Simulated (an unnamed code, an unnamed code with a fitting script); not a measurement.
Planning a run of the unnamed code on CaHCl (P4/nmm). The input:

```yaml
crystal:
  lattice:
    - [3.851, 0.0, 0.0]
    - [0.0, 3.851, 0.0]
    - [0.0, 0.0, 10.361]
  atoms:
    - { symbol: Ca, position: [1.0, 0.5, 0.9588326423] }
    - { symbol: Ca, position: [0.5, 1.0, 0.7033621265] }
    - { symbol: H, position: [0.0, 0.0, 0.8310973844] }
    - { symbol: H, position: [0.5, 0.5, 0.8310973844] }
    - { symbol: Cl, position: [0.0, 0.5, 0.6023471003] }
    - { symbol: Cl, position: [0.5, 0.0, 0.0598476685] }
kpoints:
  mp_grid: { grid: [4, 4, 2] }
hamiltonian:
  xc: lda
  pseudopotentials: { kind: paw, source: dft, frozen_core: stored }
scf:
  occupations: { method: fixed }
  lower_state_search: "off"
  convergence: { dr2_threshold: 1.0e-09 }
output:
  embedding: [{ level: hf }]
basis:
  ecutwfc: 1000
```

The database entry behind the starting cell differs from later determinations by our own check (c about 0.4 % long), so it need not match the best structure at ambient conditions.

```sh
dft run input.yaml --threads 24 --pin off --max-ram 44236MiB --backend cpu --events-out ev --progress --plain --runs-dir out
```

Estimate wall time and host memory on 24 threads of Intel Xeon 6975P-C (Granite Rapids), shared host.

It took 32 s; on shared hardware allow 16 s to 65 s. Peak host memory was 1.7 GiB.

[Paths, hosts, dates, memory and timing lines, banners, echoed tables and standing remarks are left out of the program output.]

[Logs are printed without paths, hosts, clocks, repeated set-up lines and the standing remarks that a program may print on its own settings, such as how far it seeks lower states.]

[Runs of the session that timed out or met a known fault of the program may be left out.]

[Hosts, paths, dates, database ids (printed as entryN), source tags and the programs' standing remarks are cut or masked in the printed files.]
